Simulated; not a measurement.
# What other settings do to the phonons of CeSb (Fm-3m), part 2 of 2

Which inputs matter for the phonons of CeSb (Fm-3m), and which break the run?

DFT PBEsol, scalar-relativistic, plane waves, PAW.

So far, highest frequency on the path or at a solved wavevector (cm⁻¹): step 3 (response at finite wavevector) 156.

The database entry behind the starting cell differs from later determinations by our own check (about 0.3 % short), so it need not match the best structure at ambient conditions.

In doubt: a part-filled 4f shell, where there is one, can sit in one of many states, so energies may not be the lowest and differences between runs may mislead; derivatives with an open 4f shell can jump between states, which bears on forces and vibrations.

## 4. Test: SCF threshold 1e-05 eV

The change under test: SCF threshold 1e-05 eV. Left out, the threshold of a response run is 1e-10 eV or tighter, since second derivatives need a tighter ground state than energies do; the typed value is looser. Against the base run the input also has a 2×2×2 q mesh and a cap on SCF iterations.

input.yaml reads:

```yaml
crystal:
  lattice:
    - [0.0, 3.1336915137, 3.1336915137]
    - [3.1336915137, 0.0, 3.1336915137]
    - [3.1336915137, 3.1336915137, 0.0]
  atoms:
    - { symbol: Ce, position: [0.0, 0.0, 0.0], spin: 0.78 }
    - { symbol: Sb, position: [0.5, 0.5, 0.5] }
kpoints:
  mp_grid: { grid: [12, 12, 12] }
hamiltonian:
  xc: pbesol
scf:
  occupations: { method: gaussian, width: 0.15 }
  max_iter: 80
  convergence: { dr2_threshold: 1.0e-05 }
output:
  eigenvalues: true
  populations: true
magnetization:
  spin_polarized: true
phonons:
  method: dfpt
  qmesh: [2, 2, 2]
  temperatures: { t_max: 1000, t_step: 50 }
  qpath:
    path:
      - [[0.0, 0.0, 0.0], [0.5, 0.0, 0.5], [0.625, 0.25, 0.625]]
      - [[0.375, 0.375, 0.75], [0.0, 0.0, 0.0], [0.5, 0.5, 0.5], [0.5, 0.25, 0.75], [0.5, 0.0, 0.5]]
    npoints: 10
```

Launch:

```bash
$ dft run input.yaml --threads 8 --pin off --max-ram 14336MiB --backend cpu --events-out ev --progress --plain --runs-dir out
```

Numbers of over 12 decimals in the logs are rounded to 6 here.

What it wrote:

```text
[...]
Crystal: 2 atoms, lattice volume = 61.546 Å³
Basis set: ecut = 420 eV, 1243 PW (Γ), exchange–correlation on 60×60×60 points (8 copies of the dense FFT grid, shifted against one another)
Bands: 24, of which v1, the nominal top of the filled ones, is band 14 counted from 1 (13 counted from 0)
Symmetry: 48 space group operations
[...]
k-points: 72 of 1728
[...]
Starting moments: Σ|m| = 0.78 μB on 1 of 2 sites
[...]
SCF 1 converged in 12 iterations: F = -12894.919817 eV  dr2 = 6.93e-8
[...]
SCF iter   2: F=-12894.919817 eV  HF=-12894.919817 eV  |F-HF|=3.08e-8  |Δ(HF+E_count)|=   5.04e-8  Δρ=6.23e-6 (↑6.23e-6 ↓1.05e-6)  dr2=3.36e-8  dr2_m=4.37e-9  M=0.770 μB ∫|m|=0.825 μB  ethr=9.48e-12  ⟨swp⟩=7.4  Hψ=25034  notcnv=0
SCF 2 converged in 2 iterations: F = -12894.919817 eV  dr2 = 3.36e-8
[...]
SCF iter   2: F=-12894.919817 eV  HF=-12894.919817 eV  |F-HF|=1.18e-9  |Δ(HF+E_count)|=   5.98e-8  Δρ=1.32e-6 (↑1.32e-6 ↓7.61e-7)  dr2=1.29e-9  dr2_m=1.95e-10  M=0.770 μB ∫|m|=0.825 μB  ethr=9.69e-11  ⟨swp⟩=6.3  Hψ=14219  notcnv=0
SCF 3 converged in 2 iterations: F = -12894.919817 eV  dr2 = 1.29e-9
[...]
SCF converged after 2 iterations
Magnetization: 0.7703 μB (13.8851 up, 13.1149 down)
Absolute magnetization: 0.8261 μB (∫|ρ↑−ρ↓|, with the PAW one-centre terms)
[...]
Per-site moments (μB) at R_I (Å): [(0.713394, 1.292648), (-0.026235, 1.292648)]
Free energy (F): -12894.919817 eV
[...]
Internal energy: -12894.840015 eV  (E = F + TS)
E sigma→0 (E₀):  -12894.879916 eV
Entropy (-TS):   -0.079802 eV (-39.901 meV/atom)
Fermi energy:    11.363848 eV
[...]
--- Band table (eV; the first three rows and the last of 144) ---
  k-point 0 ↑: bands = [... 10 lower, 10.6525, 10.6525, 10.6525, 11.3492, 11.6876, 11.6876, 11.6876, 12.1492, ... 6 higher]
  k-point 1 ↑: bands = [... 10 lower, 10.4352, 10.5438, 10.5438, 11.3321, 11.6535, 11.6535, 11.6881, 11.9491, ... 6 higher]
  k-point 2 ↑: bands = [... 10 lower, 9.7948, 10.2365, 10.2365, 11.3023, 11.5963, 11.5963, 11.6897, 11.7311, ... 6 higher]
  k-point 71 ↓: bands = [... 10 lower, 9.0980, 9.5317, 9.5317, 11.8179, 11.8179, 11.9870, 11.9870, 12.0621, ... 6 higher]
[...]
ASR residual: 6.996e-3 → 0.000e0 eV/Å²; symmetrization residual: 1.618e-7 eV/Å²
  ASR residual per site (eV/Å²): 7.00e-3 3.17e-4
  Γ frequencies (cm⁻¹): 0.00 0.00 0.00 155.61 155.61 155.61
--- Phonons (arbitrary-q DFPT): 3 irreducible q on the 2×2×2 mesh ---
[...]
interpolated dispersion: 62 rows × 6 modes
[...]
--- Löwdin populations: 2 sites ---
  site symbol       q [e]    m [muB]
     0     Ce     11.9092     0.8174
     1     Sb     15.0551    -0.0547
  spilling = 0.001319 (of n_electrons = 27.000000)
```

It took 74 s on 8 threads of Intel Xeon Platinum 8488C (Sapphire Rapids), shared host; peak memory 3.6 GiB; 9 min of CPU time.

This step gave:

| Item | Value |
| --- | --- |
| magnetization | 0.7703 μB |
| absolute magnetization | 0.8261 μB |
| site moments | 0.7134, -0.02624 μB |
| sum-rule residual before enforcement | 0.006996 eV/Å² |
| mean frequency | 111.3 cm⁻¹ |
| Debye temperature (second moment) | 217 K |
| logarithmic mean frequency | 104.9 cm⁻¹ |
| lowest mode on the q mesh (acoustic modes at Γ apart) | 57.69 cm⁻¹ |
| zero-point energy per atom | 20.7 meV |
| heat capacity at 300 K | 24.30 J/(mol atoms K) |
| vibrational entropy at 300 K | 42.41 J/(mol atoms K) |

Frequencies (cm⁻¹) solved at each irreducible wavevector; negative means imaginary. Frequencies by wavevector, by row:

| q in reciprocal lattice units | star | mode 1 | mode 2 | mode 3 | mode 4 | mode 5 | mode 6 |
| --- | --- | --- | --- | --- | --- | --- | --- |
| 0 0 0 | 1 | 0 | 0 | 0 | 155.6 | 155.6 | 155.6 |
| 0 0 -0.5 | 4 | 108.6 | 108.6 | 117.1 | 117.1 | 122 | 137.6 |
| 0 -0.5 -0.5 | 3 | 57.7 | 57.7 | 69.9 | 150.9 | 150.9 | 152 |

Patterns of degenerate modes are one choice out of their space. Modes at Γ, with each element's share of the kinetic energy:

| mode | frequency (cm⁻¹) | symmetry | Ce % | Sb % |
| --- | --- | --- | --- | --- |
| 1 | 0.0 | acoustic | 53 | 47 |
| 2 | 0.0 | acoustic | 54 | 46 |
| 3 | 0.0 | acoustic | 54 | 46 |
| 4 | 155.6 | T1u | 46 | 54 |
| 5 | 155.6 | T1u | 46 | 54 |
| 6 | 155.6 | T1u | 46 | 54 |

With SCF threshold 1e-05 eV the modes at Γ move by less than 0.1 cm⁻¹. The program converged the ground state far past the typed threshold, as a response run does, so the frequencies hardly move; the sum-rule residuals can still show it.

## 5. Test: Methfessel-Paxton smearing 0.05 eV

The change under test: Methfessel-Paxton smearing 0.05 eV. Smearing changes how the states near the Fermi level or the gap screen a displacement. Against the base run the input also has a 2×2×2 q mesh.

input.yaml, as its differences from that of step 4:

```diff
@@ -13,5 +13,3 @@
 scf:
-  occupations: { method: gaussian, width: 0.15 }
-  max_iter: 80
-  convergence: { dr2_threshold: 1.0e-05 }
+  occupations: { method: methfessel_paxton, width: 0.05 }
 output:
```

What it wrote:

```text
[...]
Crystal: 2 atoms, lattice volume = 61.546 Å³
Basis set: ecut = 420 eV, 1243 PW (Γ), exchange–correlation on 60×60×60 points (8 copies of the dense FFT grid, shifted against one another)
Bands: 24, of which v1, the nominal top of the filled ones, is band 14 counted from 1 (13 counted from 0)
Symmetry: 48 space group operations
[...]
k-points: 72 of 1728
[...]
Starting moments: Σ|m| = 0.78 μB on 1 of 2 sites
[...]
SCF 1 converged in 13 iterations: F = -12894.887134 eV  dr2 = 1.50e-9
[...]
SCF iter   8: F=-12894.887134 eV  HF=-12894.887134 eV  |F-HF|=1.82e-12  |Δ(HF+E_count)|=  7.28e-12  S|Δr|=    0.00e0  Δρ=4.64e-8 (↑4.64e-8 ↓4.14e-8)  dr2=2.95e-12  dr2_m=1.53e-13  M=0.785 μB ∫|m|=0.838 μB  ethr=1.00e-12  ⟨swp⟩=4.7  Hψ=10265  notcnv=0
SCF 2 converged in 8 iterations: F = -12894.887134 eV  dr2 = 2.95e-12
this state was not tested for a lower state beside it, because cold or Methfessel-Paxton smearing, or corrected tetrahedra, fill the levels in a way that the test cannot read (fill_not_monotonic; see scf.lower_state_search)
[...]
SCF iter   7: F=-12894.887134 eV  HF=-12894.887134 eV  |F-HF|=5.46e-12  |Δ(HF+E_count)|=  3.64e-12  S|Δr|=    0.00e0  Δρ=8.04e-8 (↑8.04e-8 ↓7.20e-8)  dr2=9.00e-12  dr2_m=3.94e-13  M=0.785 μB ∫|m|=0.838 μB  ethr=1.00e-12  ⟨swp⟩=1.9  Hψ=4670  notcnv=0
SCF 3 converged in 7 iterations: F = -12894.887134 eV  dr2 = 9.00e-12
[...]
SCF converged after 8 iterations
Magnetization: 0.7849 μB (13.8924 up, 13.1076 down)
Absolute magnetization: 0.8393 μB (∫|ρ↑−ρ↓|, with the PAW one-centre terms)
[...]
Per-site moments (μB) at R_I (Å): [(0.715925, 1.292648), (-0.025597, 1.292648)]
Free energy (F): -12894.887134 eV
[...]
Internal energy: -12894.887618 eV  (E = F + TS)
E sigma→0 (E₀):  -12894.887255 eV
Entropy (-TS):   0.000484 eV (0.242 meV/atom)
Fermi energy:    11.360221 eV
[...]
--- Band table (eV; the first three rows and the last of 144) ---
  k-point 0 ↑: bands = [... 10 lower, 10.6251, 10.6251, 10.6251, 11.2700, 11.7040, 11.7040, 11.7040, 12.1427, ... 6 higher]
  k-point 1 ↑: bands = [... 10 lower, 10.4139, 10.5210, 10.5210, 11.2561, 11.6688, 11.6688, 11.7046, 11.9286, ... 6 higher]
  k-point 2 ↑: bands = [... 10 lower, 9.7830, 10.2228, 10.2228, 11.2339, 11.6099, 11.6099, 11.6893, 11.7061, ... 6 higher]
  k-point 71 ↓: bands = [... 10 lower, 9.0937, 9.5341, 9.5341, 11.7805, 11.7805, 11.9515, 11.9515, 12.0331, ... 6 higher]
[...]
ASR residual: 6.508e-5 → 0.000e0 eV/Å²; symmetrization residual: 3.684e-5 eV/Å²
  ASR residual per site (eV/Å²): 6.51e-5 2.38e-5
  Γ frequencies (cm⁻¹): 0.00 0.00 0.00 155.76 155.76 155.76
--- Phonons (arbitrary-q DFPT): 3 irreducible q on the 2×2×2 mesh ---
[...]
interpolated dispersion: 62 rows × 6 modes
[...]
--- Löwdin populations: 2 sites ---
  site symbol       q [e]    m [muB]
     0     Ce     11.9120     0.8307
     1     Sb     15.0514    -0.0550
  spilling = 0.001354 (of n_electrons = 27.000000)
```

It took 61 s on 8 threads; peak memory 3.5 GiB; 7.3 min of CPU time.

This step gave:

```yaml
magnetization: 0.7849 μB
absolute_magnetization: 0.8393 μB
site_moments: 0.7159, -0.02560 μB
sum_rule_residual_before_enforcement: 6.51e-5 eV/Å²
highest_frequency_on_the_path_or_at_a_solved_wavevector: 155.8 cm⁻¹
mean_frequency: 111.7 cm⁻¹
logarithmic_mean_frequency: 105.2 cm⁻¹
highest_optical_mode_at_the_zone_centre_no_lo_to_term: 155.8 cm⁻¹
lowest_optical_zone_centre_mode: 155.8 cm⁻¹
lowest_mode_on_the_q_mesh_acoustic_modes_at_gamma_apart: 58.05 cm⁻¹
zero_point_energy_per_atom: 20.76 meV
vibrational_entropy_at_300_k: 42.33 J/(mol atoms K)
```

Frequencies (cm⁻¹) solved at each irreducible wavevector; negative means imaginary. Frequencies by wavevector, by row:

| q in reciprocal lattice units | star | mode 1 | mode 2 | mode 3 | mode 4 | mode 5 | mode 6 |
| --- | --- | --- | --- | --- | --- | --- | --- |
| 0 0 0 | 1 | 0 | 0 | 0 | 155.8 | 155.8 | 155.8 |
| 0 0 -0.5 | 4 | 109.1 | 109.1 | 117.8 | 117.8 | 121.3 | 138.2 |
| 0 -0.5 -0.5 | 3 | 58 | 58 | 69.5 | 151.4 | 151.4 | 152.3 |

Patterns of degenerate modes are one choice out of their space. Modes at Γ, with each element's share of the kinetic energy:

| mode | frequency (cm⁻¹) | symmetry | Ce % | Sb % |
| --- | --- | --- | --- | --- |
| 1 | 0.0 | acoustic | 53 | 47 |
| 2 | 0.0 | acoustic | 54 | 46 |
| 3 | 0.0 | acoustic | 54 | 46 |
| 4 | 155.8 | T1u | 46 | 54 |
| 5 | 155.8 | T1u | 46 | 54 |
| 6 | 155.8 | T1u | 46 | 54 |

With Methfessel-Paxton smearing 0.05 eV the modes at Γ move by up to 0.1 cm⁻¹.

## 6. Summary of results

```
highest optical mode at the zone centre (no LO-TO term), base                               : 156 cm⁻¹
lowest optical zone-centre mode, base                                                       : 156 cm⁻¹
highest optical mode at the zone centre (no LO-TO term), SCF threshold 1e-05 eV             : 156 cm⁻¹
lowest optical zone-centre mode, SCF threshold 1e-05 eV                                     : 156 cm⁻¹
highest optical mode at the zone centre (no LO-TO term), Methfessel-Paxton smearing 0.05 eV : 156 cm⁻¹
lowest optical zone-centre mode, Methfessel-Paxton smearing 0.05 eV                         : 156 cm⁻¹
```

What this shows: With SCF threshold 1e-05 eV the modes at Γ move by less than 0.1 cm⁻¹. The program converged the ground state far past the typed threshold, as a response run does, so the frequencies hardly move; the sum-rule residuals can still show it. With Methfessel-Paxton smearing 0.05 eV the modes at Γ move by up to 0.1 cm⁻¹. The ferromagnetic order comes from parallel starting moments and need not be the ground state. With no gap, or one that is small against the smearing, the frequencies hang on the k mesh and the smearing, most of all near Kohn anomalies. The 4f shell is treated without a U, so valence and screening may be off. Spin-orbit coupling is left out, which can matter for the heavy elements here. A phonon run warned that its eigensolver left some bands unconverged in a pass. These are harmonic frequencies at zero temperature: anharmonic shifts, linewidths and thermal expansion are left out.

[Logs are printed without paths, hosts, clocks, repeated set-up lines and the standing remarks that a program may print on its own settings, such as how far it seeks lower states.]

[Hosts, paths, dates, database ids (printed as entryN), source tags and the programs' standing remarks are cut or masked in the printed files.]
